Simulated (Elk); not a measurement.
## EuZn2As2: moments or none

Aim: find out whether EuZn2As2 carries moments when they start parallel, and what they gain.

Calculated with Elk 11.2.3 (patched build); PBE; all-electron APW+lo, Dirac cores, scalar-relativistic bands.

The experiments to compare with:

For EuZn2As2, trigonal (single crystal from Sn flux, 2 K), “Canted antiferromagnetic order in EuZn2As2 single crystals” (2022, pmc:9427830) gives, by VSM magnetization: moment (saturation moment per Eu) 7 μB [field-saturated moment, given as a rounded value matching the Eu2+ expectation].

Most raw output is cut from this account.

## (1) Set-up

It takes space group P-3m1 (No. 164, trigonal). Conventional cell: a = 4.207 Å, b = 4.207 Å, c = 7.088 Å, α = 90.00°, β = 90.00°, γ = 120.00°. Nearest to Eu lie 6 As at 3.08 Å. Nearest to Zn lie 4 As at 2.53 to 2.59 Å. Nearest to As lie 4 Zn at 2.53 to 2.59 Å and 3 Eu at 3.08 Å. Farther neighbours are not listed.

Coordinates:

```cif
data_structure
_symmetry_space_group_name_H-M 'P-3m1'
_symmetry_Int_Tables_number 164
_cell_length_a 4.2070
_cell_length_b 4.2070
_cell_length_c 7.0876
_cell_angle_alpha 90.000
_cell_angle_beta 90.000
_cell_angle_gamma 120.000
_cell_volume 108.64
loop_
_atom_site_label
_atom_site_type_symbol
_atom_site_symmetry_multiplicity
_atom_site_Wyckoff_symbol
_atom_site_fract_x
_atom_site_fract_y
_atom_site_fract_z
_atom_site_occupancy
Eu1 Eu 1 a 0.00000 0.00000 0.00000 1
Zn1 Zn 2 d 0.66667 0.33333 0.36751 1
As1 As 2 d 0.66667 0.33333 0.73305 1
```

The cell comes from a database of computed structures and need not be the stable phase.

## (2) Start 1: ferro +

The parallel start comes first: it fits the smallest cell, keeps the most symmetry and shows whether parallel moments form.

The last three numbers of an atom's line are a seed field in its sphere. It points against the wanted moment and shrinks by the factor reducebf each loop.

File elk.in:

```
tasks
  0

xctype
  20

reducebf
  0.6

epsengy
  1e-05

maxscl
  100

rgkmax
  7.0

nempty
  12

swidth
  0.003

lmaxi
  3

spinpol
  .true.

sppath
  './'

avec
  7.95009116874 0.00000000000 0.00000000000
  -3.97504558428 6.88498091440 0.00000000000
  0.00000000000 0.00000000000 13.39361806701

atoms
  3
  'Eu.in'
  1
  0.0000000000 0.0000000000 0.0000000000   0.000000 0.000000 -0.750000
  'Zn.in'
  2
  0.6666666700 0.3333333300 0.3675067300   0.000000 0.000000 0.000000
  0.3333333300 0.6666666700 0.6324932700   0.000000 0.000000 0.000000
  'As.in'
  2
  0.6666666700 0.3333333300 0.7330531300   0.000000 0.000000 0.000000
  0.3333333300 0.6666666700 0.2669468700   0.000000 0.000000 0.000000

ngridk
  8 8 4
```

Started as:

```
OMP_NUM_THREADS=2 elk
```

Wall time 30 min (2 threads of Arm Neoverse N1, shared host); peak memory 0.42 GiB; 59 min of CPU time.

Spin moment in the muffin-tin sphere by atom:

```csv
atom,spin moment in the muffin-tin sphere (μB)
Eu1,6.82
Zn2,0.00
Zn3,0.00
As4,-0.03
As5,-0.03
```

Numbers from this step:

- density of states at the Fermi level: 1.222 states/eV/cell
- moment between the spheres: 0.2033 μB
- magnetization: 6.964 μB
- final state: ferromagnetic

After 25 cycles the largest moment stands at 6.82 μB.

## (3) Order 2, typed as no spin polarisation

A run without seeds gives the energy of the state without moments.

Changes to elk.in since step 2:

```diff
@@ -5,5 +5,2 @@
   20
-
-reducebf
-  0.6
 
@@ -27,5 +24,2 @@
 
-spinpol
-  .true.
-
 sppath
@@ -42,3 +36,3 @@
   1
-  0.0000000000 0.0000000000 0.0000000000   0.000000 0.000000 -0.750000
+  0.0000000000 0.0000000000 0.0000000000   0.000000 0.000000 0.000000
   'Zn.in'
```

Started as:

```
OMP_NUM_THREADS=2 elk
```

Wall time 3.3 min (2 threads); peak memory 0.2 GiB.

Numbers from this step:

* density of states at the Fermi level: 38.54 states/eV/cell
* final state: non-magnetic (no spin polarisation)

It lies 6868 meV a seeded atom over the first start.

## (4) Energies of the orders

These are free energies at a smearing of 0.0816 eV, so its entropy term is in the differences. They are divided by the number of seeded atoms, so that cells of unlike size compare.

Orders:

```csv
start,final state,typed order kept,energy over the lowest (meV a seeded atom),largest sphere moment (μB),net moment (μB a primitive cell),DOS at the Fermi level (states/eV a primitive cell),mesh matched,CPU time (s)
ferro +,ferromagnetic,yes,0,6.825,6.964,1.222,yes,3547
no spin polarisation,non-magnetic,-,6868,0,0,38.54,yes,386.3
```

## (5) What came out

- lower run: with moments
- largest site moment: 6.82 μB
- energy gained by spin polarisation: 6868 meV a seeded atom

The crystal holds moments, up to 6.82 μB, and gains 6868 meV a seeded atom by them. No antiferromagnetic order was tried, so the session says nothing on how the moments order. A measured saturation moment is set beside the cell's net spin moment, without the orbital part, divided by the number of magnetic atoms. The f shell is half filled, so the spin-only picture is fair. Without a U the functional spreads the 4f electrons too much, so the state and its energies are unreliable.

Computed beside measured:

| quantity | measured | PBE |
| --- | --- | --- |
| moment (Eu) (μB) | 7 | 6.96 (-0.5 %) |

Measured values from pmc:9427830 (2022).

How well it matches: The moment is off by -0.5 %. No cell relaxation is part of this session.

[Logs and program files are shortened in this print: banners, set-up blocks, solver, clock and traceback lines can be left out without a mark of their own.]

[Logs are printed without paths, hosts, clocks, repeated set-up lines and the standing remarks that a program may print on its own settings, such as how far it seeks lower states.]

[Hosts, paths, dates, database ids (printed as entryN), source tags and the programs' standing remarks are cut or masked in the printed files.]

[Where a cell is said to come from a database of computed structures, the database is the Materials Project.]
